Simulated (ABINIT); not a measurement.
Two runs on TePb (Fm-3m).

The structure is cubic, space group Fm-3m (No. 225). Conventional cell: a = 6.462 Å, b = 6.462 Å, c = 6.462 Å, α = 90.00°, β = 90.00°, γ = 90.00°. Te has 6 Pb at 3.23 Å nearest. Nearest to Pb lie 6 Te at 3.23 Å. Farther neighbours and most contacts between anions are not listed.

```cif
data_structure
_symmetry_space_group_name_H-M 'P 1'
_symmetry_Int_Tables_number 1
_cell_length_a 4.5693
_cell_length_b 4.5693
_cell_length_c 4.5693
_cell_angle_alpha 60.000
_cell_angle_beta 60.000
_cell_angle_gamma 60.000
_cell_volume 67.46
loop_
_atom_site_label
_atom_site_type_symbol
_atom_site_fract_x
_atom_site_fract_y
_atom_site_fract_z
_atom_site_occupancy
Te1 Te 0.50000 0.50000 0.50000 1
Pb2 Pb 0.00000 0.00000 0.00000 1
```

The cell and positions come from the Crystallography Open Database and are kept as given unless a step says otherwise. Spin-orbit coupling is left out unless a run names it.

The first (ABINIT, G0W0 on PBE, norm-conserving files, 4×4×4 mesh, 132 bands, screening to 136.1 eV, Godby-Needs plasmon pole) moved the gap on the mesh from 0.74 eV to 0.87 eV.

Q: What gap does the second give (ABINIT, self-consistent COHSEX on PBE, norm-conserving files, 4×4×4 mesh, 132 bands, screening to 136.1 eV, static, carried to self-consistency)?

1.31 eV, that is +0.45 eV from the first. The static self-energy lacks the factor Z, and iterating it weakens the screening, so it overshoots.

The 4×4×4 mesh is coarse for this cell, which bears on the long-range parts of exchange and screening.

Where an edge is built on 6p states of lead, bismuth or thallium, scalar-relativistic gaps usually stand too wide, by a few tenths to over one eV.

Wall times in the study that this comes from, which may hold more runs than are used here (ABINIT, PBE, TePb, 2 atoms, cutoff 39 Ha), all on 8 MPI ranks of Intel Xeon Platinum 8488C (Sapphire Rapids), shared host:

| run | k-mesh | bands | screening cutoff | frequencies | runs | wall time |
| --- | --- | --- | --- | --- | --- | --- |
| SCF | 6×6×6 | – | – | – | 1 | 23 s |
| states at fixed density | 4×4×4 | 144 | – | – | 1 | 65 s |
| screening | 4×4×4 | 132 | 5 Ha | plasmon pole | 1 | 2 min |
| G0W0 self-energy | 4×4×4 | 132 | 5 Ha | plasmon pole | 1 | 21 s |
| self-consistent COHSEX self-energy, one cycle | 4×4×4 | 132 | 5 Ha | – | 7 | 93 s to 2.4 min each |
| screening, one cycle | 4×4×4 | 132 | 5 Ha | – | 12 | 17 to 98 s each |

Each time is that of one step. Some steps read the files of earlier runs, which need not all be listed here.

[Paths, hosts, dates, memory and timing lines, banners, echoed tables and standing remarks are left out of the program output.]

[Logs are printed without paths, hosts, clocks, repeated set-up lines and the standing remarks that a program may print on its own settings, such as how far it seeks lower states.]

[Runs of the session that timed out or met a known fault of the program may be left out.]

[Hosts, paths, dates, database ids (printed as entryN), source tags and the programs' standing remarks are cut or masked in the printed files.]

[G0W0 gaps are taken among the corrected bands and points alone; a level outside them can change the order at an edge.]

[Where the unnamed code stands beside ABINIT at settings called matched, ABINIT's density can come from a denser mesh and the files from another edition; pairs whose starting gaps differed by over 0.03 eV were left out, so agreement reads better than it is.]
